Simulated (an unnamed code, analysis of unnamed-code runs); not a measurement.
## Preparing Al2O3 (R-3c) as a host crystal

Aim: the runs on the perfect crystal Al2O3 (R-3c) that a defect calculation needs first.

Calculated with the unnamed code; plane-wave PAW DFT, r2SCAN; relaxation of the host's cell and atoms, in the first sound run; inputs show where later runs differ.

### Step 1. The starting structure

The structure is trigonal, space group R-3c (No. 167). The conventional cell has a = 4.774 Å, b = 4.774 Å, c = 13.014 Å, α = 90.00°, β = 90.00°, γ = 120.00°. Nearest to Al lie 6 O at 1.86 to 1.97 Å. Nearest to O lie 4 Al at 1.86 to 1.97 Å. Farther neighbours and most contacts between anions are not listed.

### Step 2. Host cell relaxation

Lattice and positions are set free, within the symmetry that the program keeps.

Input file cell/input.yaml:

```yaml
crystal:
  lattice:
    - [2.3869655, 1.3781152, 4.3378588]
    - [-2.3869655, 1.3781152, 4.3378588]
    - [0.0, -2.7562303, 4.3378588]
  atoms:
    - { symbol: Al, position: [0.8520623, 0.8520623, 0.8520623] }
    - { symbol: Al, position: [0.3520623, 0.3520623, 0.3520623] }
    - { symbol: Al, position: [0.6479377, 0.6479377, 0.6479377] }
    - { symbol: Al, position: [0.1479377, 0.1479377, 0.1479377] }
    - { symbol: O, position: [0.5558543, 0.9441457, 0.25] }
    - { symbol: O, position: [0.75, 0.4441457, 0.0558543] }
    - { symbol: O, position: [0.25, 0.5558543, 0.9441457] }
    - { symbol: O, position: [0.9441457, 0.25, 0.5558543] }
    - { symbol: O, position: [0.4441457, 0.0558543, 0.75] }
    - { symbol: O, position: [0.0558543, 0.75, 0.4441457] }
basis:
  ecutwfc: 500
  xc_grid: 2
hamiltonian:
  xc: r2scan
kpoints:
  mp_grid: { grid: [7, 7, 7] }
scf:
  occupations: { method: fixed }
  max_iter: 100
relax:
  f_tol: 0.005
  max_steps: 60
  cell: {}
output:
  forces: true
  stress: true
checkpoint:
  write: "../cell.run"
  compress: false
  write_wavefunctions: false
  write_every: 100000
```

Command:

```
dft run input.yaml --threads 4 --pin off --max-ram 14131MiB --backend cpu --events-out ev --progress --plain --runs-dir out
```

Numbers of over 12 decimals in the logs are rounded to 6 here.

Log:

```text
[... repeated set-up lines and file paths are left out, and long positions are rounded to six places ...]
Engine: dft, aarch64-unknown-linux-gnu
Pseudopotentials: kind: paw
Pseudopotential: Al, paw, valence charge 3, recommended cutoff 500 eV (meta_gga), Al.paw
Pseudopotential: O, paw, valence charge 6, recommended cutoff 500 eV (meta_gga), O.paw
Functional definition: r2SCAN
  parameter k0 = 0.174
  parameter k1 = 0.065
  parameter a1 = 4.9479
  exchange = r2scan_x(k0 = k0, k1 = k1, a1 = a1)
  correlation = r2scan_c
Crystal: 10 atoms, lattice volume = 85.617 Å³
Basis set: ecut = 500 eV, 2181 PW (Γ), exchange–correlation on 80×80×80 points (8 copies of the dense FFT grid, shifted against one another)
Bands: 34, of which v1, the nominal top of the filled ones, is band 24 counted from 1 (23 counted from 0)
Symmetry: 12 space group operations
Space group: R-3c (ITA 167), of the structure as read, at distance tolerance 4.4e-5 Å
k-points: 44 of 343
Non-local potential: Al, projectors of the file, l = 0: 2, l = 1: 2, l = 2: 1
Non-local potential: O, projectors of the file, l = 0: 2, l = 1: 2, l = 2: 1
PAW form: soft (Blöchl's): semilocal exchange-correlation on the pseudo side does not see the compensation charge
PAW frozen core: Al, regenerated for the run's functional (the file was generated under x = pbe(κ = 0.804, μ = 0.219515), c = pbe(β = 0.066725))
PAW frozen core: O, regenerated for the run's functional (the file was generated under x = pbe(κ = 0.804, μ = 0.219515), c = pbe(β = 0.066725))
PAW one-centre angular grid: Al, 302 points (default); XC on 160 Gauss nodes
PAW one-centre angular grid: O, 302 points (default); XC on 160 Gauss nodes
Initial density: superposition of atomic densities (neutral atoms: chi_scale 0, normalization atom), corrected by the library's trained network
Initial wavefunctions: pseudopotential atomic-orbital guess
Functional: x = r2scan, c = r2scan; τ floored in thin density (d = 2e-4 eV/Å³)
SCF iter   1: F=—  HF=-5590.108032 eV  |F-HF|=—  |Δ(HF+E_count)|=         —  Δρ=8.10e-3  dr2=5.32e-2  dr2_τ=6.17e-1  ethr=1.77e-3  ⟨swp⟩=5.4  Hψ=6219  notcnv=0  defer=322
preconditioner: auto → Resta (q_TF=auto, 2.477 Å⁻¹)  ε∞=3.2  [insulator: Δε(μ)=6.952 eV  Ē_g=18.939 eV  n_scr=20 (ndim 8)  ℏωp=27.8 eV  f_vac=0.000  ε∞_Penn≈3.2]
SCF iter   2: F=—  HF=-5590.625632 eV  |F-HF|=—  |Δ(HF+E_count)|=   5.18e-1  Δρ=5.80e-3  dr2=2.20e-2  dr2_τ=1.02e-3  ethr=1.11e-4  ⟨swp⟩=3.1  Hψ=3130  notcnv=0  defer=352
SCF iter   3: F=—  HF=-5590.622673 eV  |F-HF|=—  |Δ(HF+E_count)|=   2.96e-3  Δρ=2.11e-3  dr2=3.00e-3  dr2_τ=1.90e-4  ethr=4.59e-5  ⟨swp⟩=2.5  Hψ=2434  notcnv=0  defer=306
automatic band count: iteration 3 solves 33 bands in place of 34: the levels show a gap, and the empty bands left out lie too high to hold charge; the band table lists the bands solved (type scf.n_extra_bands for more)
SCF iter   4: F=—  HF=-5590.622206 eV  |F-HF|=—  |Δ(HF+E_count)|=   4.67e-4  Δρ=6.71e-4  dr2=3.95e-4  dr2_τ=3.96e-5  ethr=6.26e-6  ⟨swp⟩=2.1  Hψ=2399  notcnv=0  defer=308
SCF iter   5: F=—  HF=-5590.622150 eV  |F-HF|=—  |Δ(HF+E_count)|=   5.61e-5  Δρ=2.88e-4  dr2=7.30e-5  dr2_τ=1.20e-6  ethr=8.23e-7  ⟨swp⟩=2.0  Hψ=2312  notcnv=0  defer=304
SCF iter   6: F=—  HF=-5590.622134 eV  |F-HF|=—  |Δ(HF+E_count)|=   1.60e-5  Δρ=8.05e-5  dr2=5.60e-6  dr2_τ=9.93e-8  ethr=1.52e-7  ⟨swp⟩=2.0  Hψ=2359  notcnv=0  defer=201
SCF iter   7: F=-5590.622133 eV  HF=-5590.622133 eV  |F-HF|=4.34e-8  |Δ(HF+E_count)|=   1.11e-6  Δρ=9.31e-6  dr2=7.53e-8  dr2_τ=1.45e-9  ethr=2.08e-10  ⟨swp⟩=3.0  Hψ=5859  notcnv=0
SCF 1 converged in 7 iterations: F = -5590.622133 eV  dr2 = 7.53e-8
  greatest PAW one-centre occupation: 0.866 electrons in one spin orbital (limit 2), on the O atom at site 9 (counted from 0), in its partial waves of l = 0
relax step   1: F+E_penalty+E_count = -5590.62213286 eV  Δ(F+E_penalty+E_count) = +0.000e0 eV  max|allowed force component| = 4.070e-2 eV/Å  Δτ_max = 0.0000 Å  P = -1.940 GPa  Ω = 85.617 Å³  (7 SCF iters, dr2 threshold 1.00e-7 eV, accepted)
[... the SCF cycles and remarks between the steps are left out from here to the last step ...]
relax step   2: F+E_penalty+E_count = -5590.62542973 eV  Δ(F+E_penalty+E_count) = -3.297e-3 eV  max|allowed force component| = 1.822e-2 eV/Å  Δτ_max = 0.0014 Å  P = -1.123 GPa  Ω = 85.336 Å³  energy of the carried Pulay correction = +1.373e-4 eV  (4 SCF iters, dr2 threshold 1.00e-6 eV, accepted)
relax step   3: F+E_penalty+E_count = -5590.62701489 eV  Δ(F+E_penalty+E_count) = -1.585e-3 eV  max|allowed force component| = 3.947e-3 eV/Å  Δτ_max = 0.0012 Å  P = +0.043 GPa  Ω = 84.939 Å³  energy of the carried Pulay correction = +3.320e-4 eV  (4 SCF iters, dr2 threshold 1.00e-6 eV, accepted)
relax step   4: F+E_penalty+E_count = -5590.62702338 eV  Δ(F+E_penalty+E_count) = -8.492e-6 eV  max|allowed force component| = 2.688e-3 eV/Å  Δτ_max = 0.0002 Å  P = +0.007 GPa  Ω = 84.954 Å³  energy of the carried Pulay correction = +3.246e-4 eV  (3 SCF iters, dr2 threshold 7.67e-8 eV, accepted)
Initial wavefunctions: pseudopotential atomic-orbital guess (no wavefunctions were taken with the density)
iter 1 solved again at ethr=1.90e-8 eV; its pass at ethr=3.10e-3 eV (dr2=9.12e-6 eV) is discarded
SCF iter   1: F=—  HF=-5590.626675 eV  |F-HF|=—  |Δ(HF+E_count)|=         —  Δρ=2.63e-5  dr2=9.25e-8  dr2_τ=1.91e-7  ethr=1.90e-8  ⟨swp⟩=3.4  Hψ=10003  notcnv=0  defer=350
SCF iter   2: F=—  HF=-5590.626674 eV  |F-HF|=—  |Δ(HF+E_count)|=   6.12e-7  Δρ=1.39e-5  dr2=2.49e-8  dr2_τ=1.90e-8  ethr=1.93e-10  ⟨swp⟩=2.1  Hψ=2045  notcnv=0  defer=332
SCF iter   3: F=—  HF=-5590.626674 eV  |F-HF|=—  |Δ(HF+E_count)|=   3.60e-8  Δρ=1.74e-6  dr2=1.55e-9  dr2_τ=4.43e-10  ethr=5.19e-11  ⟨swp⟩=2.2  Hψ=2385  notcnv=0  defer=332
SCF iter   4: F=-5590.626674 eV  HF=-5590.626674 eV  |F-HF|=4.46e-11  |Δ(HF+E_count)|=  9.46e-11  Δρ=4.46e-7  dr2=9.05e-11  dr2_τ=1.32e-11  ethr=1.00e-12  ⟨swp⟩=3.0  Hψ=6000  notcnv=0
SCF 5 converged in 4 iterations: F = -5590.626674 eV  dr2 = 9.05e-11
relax step   5: F+E_penalty+E_count = -5590.62667427 eV  Δ(F+E_penalty+E_count) = +3.491e-4 eV  max|allowed force component| = 2.683e-3 eV/Å  Δτ_max = 0.0000 Å  P = +0.013 GPa  Ω = 84.954 Å³  stress off target by 3.86e-2 GPa  SCF on the basis re-selected at this cell (its energy is not comparable with the rows above)  (4 SCF iters)
basis re-selected at this cell: Δ(F+E_penalty+E_count) = +3.491e-4 eV, ΔP = +0.006 GPa vs the last step (what re-selecting the basis moved, of the pressure what is left beyond the Pulay correction that the steps carried, after the strain that the cell walked [...]
SCF converged after 4 iterations
Free energy (F): -5590.626674 eV
Harris-Foulkes:  -5590.626674 eV  (|F-HF|=4.46e-11)
Internal energy: -5590.626674 eV  (E = F + TS)
E sigma→0 (E₀):  -5590.626674 eV
Fermi energy:    7.345607 eV
--- Per-component energies (eV) ---
  E_band       = 34.420989
  E_kinetic    = 1193.106241
  E_local      = -1987.065579  (includes V_loc(G=0)·N_el)
  E_nonlocal   = 318.381059
  E_hartree    = 741.362244
  E_xc         = -601.466034
  E_vxc        = -779.036589  (∫ρ·V_xc dr)
  E_paw        = -2856.710891  (= ΣΔE_a)
  E_vpaw       = -240.912483  (= ΣTr[D̂ρ^β])
  E_aug_tail   = 0.006176  (compensation charges beyond the density's cutoff)
  E_vtau       = 47.217815  (kinetic-family band-sum trace: ∫τ·v_τ [+ j·A + Jᵃ·Aᵃ] dr)
  E_ewald      = -2397.807813
  E_core_change = -0.432078  (= ΣΔE_core)
  E_smearing   = -0.000000  (= −TS)
  E_closure    = 0.000000  (closes the sum)
  Σ components = -5590.626674   (vs F -5590.626674, Δ=0.00e0)
--- Forces (eV/Å), atoms counted from 1 ---
  atom   1  Al     0.00000000     0.00000000     0.00095430
  atom   2  Al    -0.00000000     0.00000000     0.00095430
  atom   3  Al     0.00000000    -0.00000000    -0.00095430
  atom   4  Al    -0.00000000    -0.00000000    -0.00095430
  atom   5  O      0.00268346     0.00000000     0.00000000
  atom   6  O      0.00134173    -0.00232395     0.00000000
  atom   7  O     -0.00134173     0.00232395    -0.00000000
  atom   8  O     -0.00134173    -0.00232395     0.00000000
  atom   9  O     -0.00268346    -0.00000000    -0.00000000
  atom  10  O      0.00134173     0.00232395    -0.00000000
  max |Σ_I F_I| component: 6.51e-18 eV/Å
--- Stress (GPa, compression-positive) ---
        0.038583      -0.000000      -0.000000
       -0.000000       0.038583      -0.000000
       -0.000000      -0.000000      -0.037285
  P = ⅓ Tr σ = 0.0133 GPa (0.133 kbar)
--- Relaxed structure (4 steps of the walk, 4 accepted, 1 SCFs on fresh bases) ---
  F+E_penalty+E_count = -5590.62667427 eV   max|allowed force component| = 2.683e-3 eV/Å   (the final SCF, on the basis selected at the relaxed cell)
  cell:  # Å, volume = 84.9541 Å³
    - [2.379272, 1.373674, 4.332169]
    - [-2.379272, 1.373674, 4.332169]
    - [0, -2.747347, 4.332169]
  atoms:
    - { symbol: Al, position: [0.851903, 0.851903, 0.851903] }
    - { symbol: Al, position: [0.351903, 0.351903, 0.351903] }
    - { symbol: Al, position: [0.648097, 0.648097, 0.648097] }
    - { symbol: Al, position: [0.148097, 0.148097, 0.148097] }
    - { symbol: O, position: [0.556348, 0.943652, 0.250000] }
    - { symbol: O, position: [0.75, 0.443652, 0.056348] }
    - { symbol: O, position: [0.25, 0.556348, 0.943652] }
    - { symbol: O, position: [0.943652, 0.250000, 0.556348] }
    - { symbol: O, position: [0.443652, 0.056348, 0.75] }
    - { symbol: O, position: [0.056348, 0.75, 0.443652] }
```

Elapsed: 16 s, on 4 threads of Arm Neoverse V1, shared host; peak memory 0.53 GiB; 62 s of CPU time.

Step by step:

```csv
step,energy less that of the first step (eV),largest force component (eV/Å),pressure (GPa),volume (Å³)
1,0.0000,0.0407,-1.94,85.62
2,-0.0033,0.0182,-1.12,85.34
3,-0.0049,0.0039,0.04,84.94
4,-0.0049,0.0027,0.01,84.95
5*,-0.0045,0.0027,0.01,84.95
```

Relaxation steps marked * repeat the geometry before them on a plane-wave basis chosen anew for their cell, so energy and pressure can jump there.

The run keeps the 12 symmetry operations that it works with, so distortions that break them were not tested.

```csv
"conventional cell, symmetrised",before,after,change
a (Å),4.774,4.759,-0.3 %
b (Å),4.774,4.759,-0.3 %
c (Å),13.014,12.997,-0.1 %
volume (Å³/atom),8.56,8.50,-0.8 %
```

Numbers from this step:

* pressure: 0.01329 GPa

The relaxation ends with a largest force component of 0.0027 eV/Å and a pressure of 0.01 GPa.

### Step 3. Primitive cell on a dense mesh

A dense mesh gives the host's converged energy, against which the supercell's sampling is tested.

This step: plane-wave PAW DFT, r2SCAN; single point of the host's primitive cell on a dense mesh (unnamed code).

Input file dense/input.yaml:

```yaml
crystal:
  lattice:
    - [2.3792723006, 1.3736735199, 4.3321685854]
    - [-2.3792723006, 1.3736735199, 4.3321685854]
    - [0.0, -2.7473469899, 4.3321686012]
  atoms:
    - { symbol: Al, position: [0.8519033504, 0.8519033504, 0.8519033504] }
    - { symbol: Al, position: [0.3519033504, 0.3519033504, 0.3519033504] }
    - { symbol: Al, position: [0.6480966496, 0.6480966496, 0.6480966496] }
    - { symbol: Al, position: [0.1480966496, 0.1480966496, 0.1480966496] }
    - { symbol: O, position: [0.5563484014, 0.9436515986, 0.25] }
    - { symbol: O, position: [0.75, 0.4436515986, 0.0563484014] }
    - { symbol: O, position: [0.25, 0.5563484014, 0.9436515986] }
    - { symbol: O, position: [0.9436515986, 0.25, 0.5563484014] }
    - { symbol: O, position: [0.4436515986, 0.0563484014, 0.75] }
    - { symbol: O, position: [0.0563484014, 0.75, 0.4436515986] }
basis:
  ecutwfc: 500
  xc_grid: 2
hamiltonian:
  xc: r2scan
kpoints:
  mp_grid: { grid: [7, 7, 7] }
scf:
  occupations: { method: fermi_dirac, width: 0.01 }
  max_iter: 80
```

Log:

```text
[...]
Crystal: 10 atoms, lattice volume = 84.954 Å³
Basis set: ecut = 500 eV, 2169 PW (Γ), exchange–correlation on 80×80×80 points (8 copies of the dense FFT grid, shifted against one another)
Bands: 34, of which v1, the nominal top of the filled ones, is band 24 counted from 1 (23 counted from 0)
Symmetry: 12 space group operations
[...]
k-points: 44 of 343
[...]
SCF iter   1: F=—  HF=-5590.107217 eV  |F-HF|=—  |Δ(HF+E_count)|=         —  Δρ=8.08e-3  dr2=5.22e-2  dr2_τ=6.29e-1  ethr=1.77e-3  ⟨swp⟩=7.8  Hψ=8232  notcnv=0  defer=5
[...]
SCF iter   8: F=-5590.626674 eV  HF=-5590.626674 eV  |F-HF|=5.30e-10  |Δ(HF+E_count)|=   2.31e-8  Δρ=1.30e-6  dr2=1.34e-9  dr2_τ=8.29e-11  ethr=2.08e-10  ⟨swp⟩=2.0  Hψ=2684  notcnv=0
SCF 1 converged in 8 iterations: F = -5590.626674 eV  dr2 = 1.34e-9
[...]
SCF converged after 8 iterations
Free energy (F): -5590.626674 eV
[...]
Internal energy: -5590.626674 eV  (E = F + TS)
E sigma→0 (E₀):  -5590.626674 eV
Fermi energy:    10.916699 eV
[...]
```

Elapsed: 4.7 s, on 4 threads; peak memory 0.49 GiB.

In the SCF lines HF is the Harris–Foulkes energy and dr2 the Hartree energy of the density residual, in eV; the loop may stop once dr2 is under the threshold and the program's other checks hold. Hψ counts applications of the Hamiltonian.

(Part 1 of 3 ends here.)

[Logs are printed without paths, hosts, clocks, repeated set-up lines and the standing remarks that a program may print on its own settings, such as how far it seeks lower states.]

[Hosts, paths, dates, database ids (printed as entryN), source tags and the programs' standing remarks are cut or masked in the printed files.]

[Runs of the host that timed out are not shown.]

[For some hosts the program warned that the k-mesh of the response run may be too coarse for force constants and the static dielectric constant; such warnings are not always shown.]
